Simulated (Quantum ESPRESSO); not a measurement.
# Bands by layer and vacuum level of monolayer AlClO, part 3 of 6

How far below the vacuum do the levels of monolayer AlClO lie, and where along the normal do they sit?

Quantum ESPRESSO 7.5; DFT, PBEsol, plane waves, ultrasoft GBRV pseudopotentials, scalar-relativistic.

So far, gap on the k-mesh (eV): step 2 (the crystal that the slab is cut from) 3.41.

## (4) Self-consistent run

The self-consistent run comes first.

File scf.in:

```
&control
  calculation = 'scf'
  prefix = 'pes'
  outdir = './tmp'
  pseudo_dir = './pp'
  tprnfor = .true.
/
&system
  ibrav = 0
  nat = 6
  ntyp = 3
  ecutwfc = 40.0
  ecutrho = 200.0
  occupations = 'smearing'
  nbnd = 24
  smearing = 'fd'
  degauss = 0.00147
/
&electrons
  conv_thr = 3.6e-08
  mixing_beta = 0.3
  electron_maxstep = 120
  mixing_mode = 'local-TF'
/
ATOMIC_SPECIES
Cl 35.4500 cl_pbesol_v1.4.uspp.F.UPF
Al 26.9815 al_pbesol_v1.uspp.F.UPF
O 15.9990 o_pbesol_v1.2.uspp.F.UPF
CELL_PARAMETERS angstrom
 3.127360910 0.000000000 0.000000000
 0.000000000 3.624096080 0.000000000
 0.000000000 0.000000000 19.602000000
ATOMIC_POSITIONS crystal
Cl 0.500000000 0.500000000 0.627667650
Al 0.000000000 0.500000000 0.542188060
O 0.000000000 0.000000000 0.519932420
O 0.500000000 0.500000000 0.480067580
Al 0.500000000 0.000000000 0.457811940
Cl 0.000000000 0.000000000 0.372332350
K_POINTS automatic
8 8 1 0 0 0
```

Started as:

```
$ OMP_NUM_THREADS=1 mpirun -n 4 pw.x -nk 4 -in scf.in > scf.out
```

Log:

```text
[banner, memory and clock lines left out]
Program PWSCF v.7.5 starts

          URL

     Message from routine setup:
     using ibrav=0 with symmetry is DISCOURAGED, use correct ibrav instead

     G-vector sticks info

     bravais-lattice index     =            0
     lattice parameter (alat)  =       5.9099  a.u.
     unit-cell volume          =    1499.2522 (a.u.)^3
     number of atoms/cell      =            6
     number of atomic types    =            3
     number of electrons       =        32.00
     number of Kohn-Sham states=           24
     kinetic-energy cutoff     =      40.0000  Ry
     charge density cutoff     =     200.0000  Ry
     scf convergence threshold =      3.6E-08
     mixing beta               =       0.3000
     number of iterations used =            8  local-TF  mixing
     Exchange-correlation= SLA  PW   PSX  PSC
                           (   1   4  10   8   0   0   0)

     celldm(1)=   5.909856  celldm(2)=   0.000000  celldm(3)=   0.000000
     celldm(4)=   0.000000  celldm(5)=   0.000000  celldm(6)=   0.000000

     crystal axes: (cart. coord. in units of alat)
               a(1) = (   1.000000   0.000000   0.000000 )
               a(2) = (   0.000000   1.158835   0.000000 )
               a(3) = (   0.000000   0.000000   6.267905 )

     reciprocal axes: (cart. coord. in units 2 pi/alat)
               b(1) = (  1.000000  0.000000  0.000000 )
               b(2) = (  0.000000  0.862935  0.000000 )
               b(3) = (  0.000000  0.000000  0.159543 )

     PseudoPot. # 1 for Cl read from file:
     ./pp/cl_pbesol_v1.4.uspp.F.UPF
     Pseudo is Ultrasoft + core correction, Zval =  7.0
     Generated by new atomic code, or converted to UPF format
     Using radial grid of  909 points,  6 beta functions with:
                l(1) =   0
                l(2) =   0
                l(3) =   1
                l(4) =   1
                l(5) =   2
                l(6) =   2
     Q(r) pseudized with  8 coefficients,  rinner =    1.300   1.300   1.300
                                                       1.300   1.300

     PseudoPot. # 2 for Al read from file:
     ./pp/al_pbesol_v1.uspp.F.UPF
     Pseudo is Ultrasoft + core correction, Zval =  3.0
     Generated by new atomic code, or converted to UPF format
     Using radial grid of  893 points,  3 beta functions with:
                l(1) =   0
                l(2) =   1
                l(3) =   2
     Q(r) pseudized with  8 coefficients,  rinner =    0.900   0.900   0.900
                                                       0.900   0.900

     PseudoPot. # 3 for O  read from file:
     ./pp/o_pbesol_v1.2.uspp.F.UPF
     Pseudo is Ultrasoft + core correction, Zval =  6.0
     Generated by new atomic code, or converted to UPF format
     Using radial grid of  737 points,  5 beta functions with:
                l(1) =   0
                l(2) =   0
                l(3) =   1
                l(4) =   1
                l(5) =   2
     Q(r) pseudized with  8 coefficients,  rinner =    0.900   0.900   0.900
                                                       0.900   0.900

     atomic species   valence    mass     pseudopotential
     Cl                7.00    35.45000     Cl( 1.00)
     Al                3.00    26.98150     Al( 1.00)
     O                 6.00    15.99900     O ( 1.00)

      8 Sym. Ops., with inversion, found ( 4 have fractional translation)

   Cartesian axes

     site n.     atom                  positions (alat units)
         1        Cl     tau(   1) = (   0.5000000   0.5794176   3.9341610  )
         2        Al     tau(   2) = (   0.0000000   0.5794176   3.3983831  )
         3        O      tau(   3) = (   0.0000000   0.0000000   3.2588868  )
         4        O      tau(   4) = (   0.5000000   0.5794176   3.0090178  )
         5        Al     tau(   5) = (   0.5000000   0.0000000   2.8695216  )
         6        Cl     tau(   6) = (   0.0000000   0.0000000   2.3337437  )

     number of k points=    25  Fermi-Dirac smearing, width (Ry)=  0.0015
                       cart. coord. in units 2pi/alat
        k(    1) = (   0.0000000   0.0000000   0.0000000), wk =   0.0312500
        k(    2) = (   0.0000000   0.1078669   0.0000000), wk =   0.0625000
        k(    3) = (   0.0000000   0.2157339   0.0000000), wk =   0.0625000
        k(    4) = (   0.0000000   0.3236008   0.0000000), wk =   0.0625000
        k(    5) = (   0.0000000  -0.4314677   0.0000000), wk =   0.0312500
        k(    6) = (   0.1250000   0.0000000   0.0000000), wk =   0.0625000
        k(    7) = (   0.1250000   0.1078669   0.0000000), wk =   0.1250000
        k(    8) = (   0.1250000   0.2157339   0.0000000), wk =   0.1250000
        k(    9) = (   0.1250000   0.3236008   0.0000000), wk =   0.1250000
        k(   10) = (   0.1250000  -0.4314677   0.0000000), wk =   0.0625000
        k(   11) = (   0.2500000   0.0000000   0.0000000), wk =   0.0625000
        k(   12) = (   0.2500000   0.1078669   0.0000000), wk =   0.1250000
        k(   13) = (   0.2500000   0.2157339   0.0000000), wk =   0.1250000
        k(   14) = (   0.2500000   0.3236008   0.0000000), wk =   0.1250000
        k(   15) = (   0.2500000  -0.4314677   0.0000000), wk =   0.0625000
        k(   16) = (   0.3750000   0.0000000   0.0000000), wk =   0.0625000
        k(   17) = (   0.3750000   0.1078669   0.0000000), wk =   0.1250000
        k(   18) = (   0.3750000   0.2157339   0.0000000), wk =   0.1250000
        k(   19) = (   0.3750000   0.3236008   0.0000000), wk =   0.1250000
        k(   20) = (   0.3750000  -0.4314677   0.0000000), wk =   0.0625000
        k(   21) = (  -0.5000000   0.0000000   0.0000000), wk =   0.0312500
        k(   22) = (  -0.5000000   0.1078669   0.0000000), wk =   0.0625000
        k(   23) = (  -0.5000000   0.2157339   0.0000000), wk =   0.0625000
        k(   24) = (  -0.5000000   0.3236008   0.0000000), wk =   0.0625000
        k(   25) = (  -0.5000000  -0.4314677   0.0000000), wk =   0.0312500

     Dense  grid:    71735 G-vectors     FFT dimensions: (  30,  32, 180)

     Smooth grid:    51229 G-vectors     FFT dimensions: (  24,  30, 150)

     Initial potential from superposition of free atoms

     starting charge      31.9953, renormalised to      32.0000

     negative rho (up, down):  3.140E-02 0.000E+00
     Starting wfcs are   24 randomized atomic wfcs

     per-process dynamical memory:    71.4 Mb

     Self-consistent Calculation

     iteration #  1     ecut=    40.00 Ry     beta= 0.30
     Davidson diagonalization with overlap
     ethr =  1.00E-02,  avg # of iterations =  6.2

[...]
total energy              =    -144.95319506 Ry
     estimated scf accuracy    <       0.00296221 Ry

     iteration #  7     ecut=    40.00 Ry     beta= 0.30
     Davidson diagonalization with overlap
     ethr =  9.26E-06,  avg # of iterations =  2.7

     negative rho (up, down):  3.170E-02 0.000E+00

     total energy              =    -144.95321845 Ry
     estimated scf accuracy    <       0.00117206 Ry

     iteration #  8     ecut=    40.00 Ry     beta= 0.30
     Davidson diagonalization with overlap
     ethr =  3.66E-06,  avg # of iterations =  6.7

     negative rho (up, down):  3.156E-02 0.000E+00

     total energy              =    -144.95328777 Ry
     estimated scf accuracy    <       0.00063707 Ry

     iteration #  9     ecut=    40.00 Ry     beta= 0.30
     Davidson diagonalization with overlap
     ethr =  1.99E-06,  avg # of iterations =  2.0

     negative rho (up, down):  3.143E-02 0.000E+00

     total energy              =    -144.95304397 Ry
     estimated scf accuracy    <       0.00056601 Ry

     iteration # 10     ecut=    40.00 Ry     beta= 0.30
     Davidson diagonalization with overlap
     ethr =  1.77E-06,  avg # of iterations =  5.4

     negative rho (up, down):  3.200E-02 0.000E+00

     total energy              =    -144.95310429 Ry
     estimated scf accuracy    <       0.00017158 Ry

     iteration # 11     ecut=    40.00 Ry     beta= 0.30
     Davidson diagonalization with overlap
     ethr =  5.36E-07,  avg # of iterations =  2.1

     negative rho (up, down):  3.140E-02 0.000E+00

     total energy              =    -144.95316353 Ry
     estimated scf accuracy    <       0.00008130 Ry

     iteration # 12     ecut=    40.00 Ry     beta= 0.30
     Davidson diagonalization with overlap
     ethr =  2.54E-07,  avg # of iterations =  6.9

     negative rho (up, down):  3.127E-02 0.000E+00

     total energy              =    -144.95317360 Ry
     estimated scf accuracy    <       0.00000168 Ry

     iteration # 13     ecut=    40.00 Ry     beta= 0.30
     Davidson diagonalization with overlap
     ethr =  5.25E-09,  avg # of iterations =  3.2

     negative rho (up, down):  3.102E-02 0.000E+00

     total energy              =    -144.95317502 Ry
     estimated scf accuracy    <       0.00000085 Ry

     iteration # 14     ecut=    40.00 Ry     beta= 0.30
     Davidson diagonalization with overlap
     ethr =  2.67E-09,  avg # of iterations =  2.0

     negative rho (up, down):  3.107E-02 0.000E+00

     total energy              =    -144.95317516 Ry
     estimated scf accuracy    <       0.00000017 Ry

     iteration # 15     ecut=    40.00 Ry     beta= 0.30
     Davidson diagonalization with overlap
     ethr =  5.30E-10,  avg # of iterations =  2.4

     negative rho (up, down):  3.113E-02 0.000E+00

     End of self-consistent calculation

          k = 0.0000 0.0000 0.0000 (  6345 PWs)   bands (ev):

   -22.2228 -19.4421 -17.1163 -16.9354  -9.1631  -8.2385  -7.0893  -6.0458
    -5.5021  -5.2122  -4.0404  -4.0234  -3.6524  -3.5853  -3.4190  -3.3947
     2.7471   3.6501   4.1585   4.2635   4.8773   5.3311   5.4814   6.2841

          k = 0.0000 0.1079 0.0000 (  6348 PWs)   bands (ev):

   -22.1280 -19.5512 -17.0984 -16.9178  -9.2846  -7.9304  -6.9919  -6.5222
    -5.5462  -4.8851  -4.3054  -4.1283  -3.8483  -3.6415  -3.4525  -3.3858
     3.0595   3.8110   4.4109   4.4147   5.1220   5.1717   5.5428   6.3798

          k = 0.0000 0.2157 0.0000 (  6374 PWs)   bands (ev):

   -21.8528 -19.8690 -17.0408 -16.8797  -9.3477  -7.3421  -7.3405  -6.7064
    -5.5091  -4.8727  -4.7985  -4.4913  -4.1696  -3.7090  -3.4658  -3.3676
     3.7756   4.1905   4.5856   5.0172   5.0715   5.5868   5.9096   6.6489

          k = 0.0000 0.3236 0.0000 (  6394 PWs)   bands (ev):

   -21.4259 -20.3478 -16.9548 -16.8565  -9.1685  -8.1204  -6.7516  -6.2555
    -5.7727  -5.1414  -5.0958  -5.0568  -4.1667  -3.8689  -3.4254  -3.3598
     4.4412   4.5681   4.5854   5.3459   5.7296   5.9054   6.5322   6.9983

          k = 0.0000-0.4315 0.0000 (  6434 PWs)   bands (ev):

   -20.8987 -20.8987 -16.8813 -16.8813  -8.7463  -8.7463  -6.2548  -6.2548
    -5.6817  -5.6817  -5.1778  -5.1778  -4.0577  -4.0577  -3.3798  -3.3798
     4.6469   4.6469   4.9569   4.9569   6.5898   6.5898   6.8694   6.8694

          k = 0.1250 0.0000 0.0000 (  6348 PWs)   bands (ev):

   -22.1053 -19.5126 -17.0188 -16.8440  -9.0225  -8.2355  -7.2013  -6.2025
[...]
k = 0.1250 0.1079 0.0000 (  6363 PWs)   bands (ev):

[...]
k = 0.1250 0.2157 0.0000 (  6407 PWs)   bands (ev):

[...]
k = 0.1250 0.3236 0.0000 (  6411 PWs)   bands (ev):

[...]
k = 0.1250-0.4315 0.0000 (  6414 PWs)   bands (ev):

[...]
k = 0.2500 0.0000 0.0000 (  6396 PWs)   bands (ev):

[...]
k = 0.2500 0.1079 0.0000 (  6392 PWs)   bands (ev):

[...]
k = 0.2500 0.2157 0.0000 (  6402 PWs)   bands (ev):

[...]
k = 0.2500 0.3236 0.0000 (  6422 PWs)   bands (ev):

[...]
k = 0.2500-0.4315 0.0000 (  6434 PWs)   bands (ev):

[...]
k = 0.3750 0.0000 0.0000 (  6424 PWs)   bands (ev):

[...]
k = 0.3750 0.1079 0.0000 (  6416 PWs)   bands (ev):

[...]
k = 0.3750 0.2157 0.0000 (  6427 PWs)   bands (ev):

[...]
k = 0.3750 0.3236 0.0000 (  6427 PWs)   bands (ev):

[...]
k = 0.3750-0.4315 0.0000 (  6434 PWs)   bands (ev):

[...]
k =-0.5000 0.0000 0.0000 (  6448 PWs)   bands (ev):

[...]
k =-0.5000 0.1079 0.0000 (  6420 PWs)   bands (ev):

[...]
k =-0.5000 0.2157 0.0000 (  6426 PWs)   bands (ev):

[...]
-6.2717  -6.2717  -4.9980  -4.9980  -4.2061  -4.2061  -3.7598  -3.7598
     3.7318   3.7318   5.4223   5.4223   7.2538   7.2538   7.5966   7.5966

          k =-0.5000 0.3236 0.0000 (  6428 PWs)   bands (ev):

   -20.5177 -20.5177 -16.1354 -16.1354  -9.9669  -9.9669  -7.3386  -7.3386
    -6.4130  -6.4130  -4.8269  -4.8269  -4.2177  -4.2177  -3.9573  -3.9573
     3.9302   3.9302   4.6914   4.6914   7.2739   7.2739   7.3946   7.3946

          k =-0.5000-0.4315 0.0000 (  6448 PWs)   bands (ev):

   -20.4868 -20.4868 -16.1097 -16.1097 -10.1819 -10.1819  -7.0123  -7.0123
    -6.6759  -6.6759  -4.8286  -4.8286  -4.2218  -4.2218  -3.9595  -3.9595
     4.0589   4.0589   4.4218   4.4218   7.2310   7.2310   7.2737   7.2737

     the Fermi energy is     0.3188 ev

!    total energy              =    -144.95317518 Ry
     estimated scf accuracy    <       0.00000003 Ry
     smearing contrib. (-TS)   =       0.00000000 Ry
     internal energy E=F+TS    =    -144.95317518 Ry

     The total energy is F=E-TS. E is the sum of the following terms:
     one-electron contribution =    -955.80664590 Ry
     hartree contribution      =     486.91509279 Ry
     xc contribution           =     -42.17115526 Ry
     ewald contribution        =     366.10953318 Ry

     convergence has been achieved in  15 iterations

     negative rho (up, down):  3.113E-02 0.000E+00

     Forces acting on atoms (cartesian axes, Ry/au):

     atom    1 type  1   force =     0.00000000    0.00000000    0.00155651
     atom    2 type  2   force =     0.00000000    0.00000000    0.00053943
     atom    3 type  3   force =     0.00000000    0.00000000    0.00000191
     atom    4 type  3   force =     0.00000000    0.00000000   -0.00000191
     atom    5 type  2   force =     0.00000000    0.00000000   -0.00053943
     atom    6 type  1   force =     0.00000000    0.00000000   -0.00155651

     Total force =     0.002330     Total SCF correction =     0.000081

     XML data file, charge density, pseudopotentials, collected wavefunctions

                                        0.00s GPU  (     566 calls)
```

Wall time 28 s (4 MPI ranks of Intel Xeon Platinum 8488C (Sapphire Rapids), shared host); 1.9 min of CPU time.

This step gave:

```
free energy       : -1972.1884 eV
Fermi energy      : 0.3188 eV
gap on the k-mesh : 5.936 eV
```

## (5) Planar potential and vacuum level

pp.x writes the bare plus Hartree potential and average.x takes its planar mean, whose flat part in the vacuum is the vacuum level.

File pp.in:

```
&inputpp
  prefix = 'pes'
  outdir = './tmp'
  filplot = 'v.dat'
  plot_num = 11
/
```

File average.in:

```
1
v.dat
1.0
400
3
3.779
```

Started as:

```
$ OMP_NUM_THREADS=1 pp.x -in pp.in > pp.out
$ OMP_NUM_THREADS=1 average.x < average.in > average.out
```

Log:

```text
[banner, memory and clock lines left out]
Program POST-PROC v.7.5 starts

          URL

     ./tmp/pes.save/

     IMPORTANT: XC functional enforced from input :
     Exchange-correlation= PBESOL
                           (   1   4  10   8   0   0   0)
     Any further DFT definition will be discarded
     Please, verify this is what you really want

     G-vector sticks info

     negative rho (up, down):  3.113E-02 0.000E+00

     Calling punch_plot, plot_num =  11
     Writing data to file  v.dat
     Message from routine chdens:
     namelist plot not found or invalid, exiting
```

The job ended after 3.5 s (1 MPI rank).

Numbers from this step:

| Quantity | Value |
| --- | --- |
| ionisation potential, upper face | 7.832 eV |
| upper vacuum level less the lowest empty level (Kohn–Sham affinity) | 1.897 eV |
| ionisation potential, lower face | 7.832 eV |

From the valence-band maximum. Planar mean, electrostatic potential against z:

```tsv
z (Å)	planar mean, electrostatic potential (eV)
0.0	7.83
0.5	7.83
1.0	7.83
1.5	7.83
2.0	7.83
2.5	7.83
3.0	7.83
3.5	7.83
4.0	7.83
4.5	7.83
5.0	7.82
5.5	7.76
6.0	7.39
6.5	5.28
7.0	-4.11
7.5	-6.77
8.0	1.34
8.5	-1.63
9.0	-7.86
9.5	-8.98
10.0	-7.82
10.5	-9.02
11.0	-2.92
11.5	1.53
12.0	-4.83
12.5	-6.35
13.0	4.22
13.5	7.20
14.0	7.72
14.5	7.81
15.0	7.83
15.5	7.83
16.0	7.83
16.5	7.83
17.0	7.83
17.5	7.83
18.0	7.83
18.5	7.83
19.0	7.83
19.5	7.83
```

[end of part 3 of 6]

[Logs are printed without paths, hosts, clocks, repeated set-up lines and the standing remarks that a program may print on its own settings, such as how far it seeks lower states.]

[Hosts, paths, dates, database ids (printed as entryN), source tags and the programs' standing remarks are cut or masked in the printed files.]

[Maps of the electrostatic potential energy from the unnamed code leave out the sawtooth potential of an applied field or a dipole correction, so their vacuum need not be flat; work functions include it.]
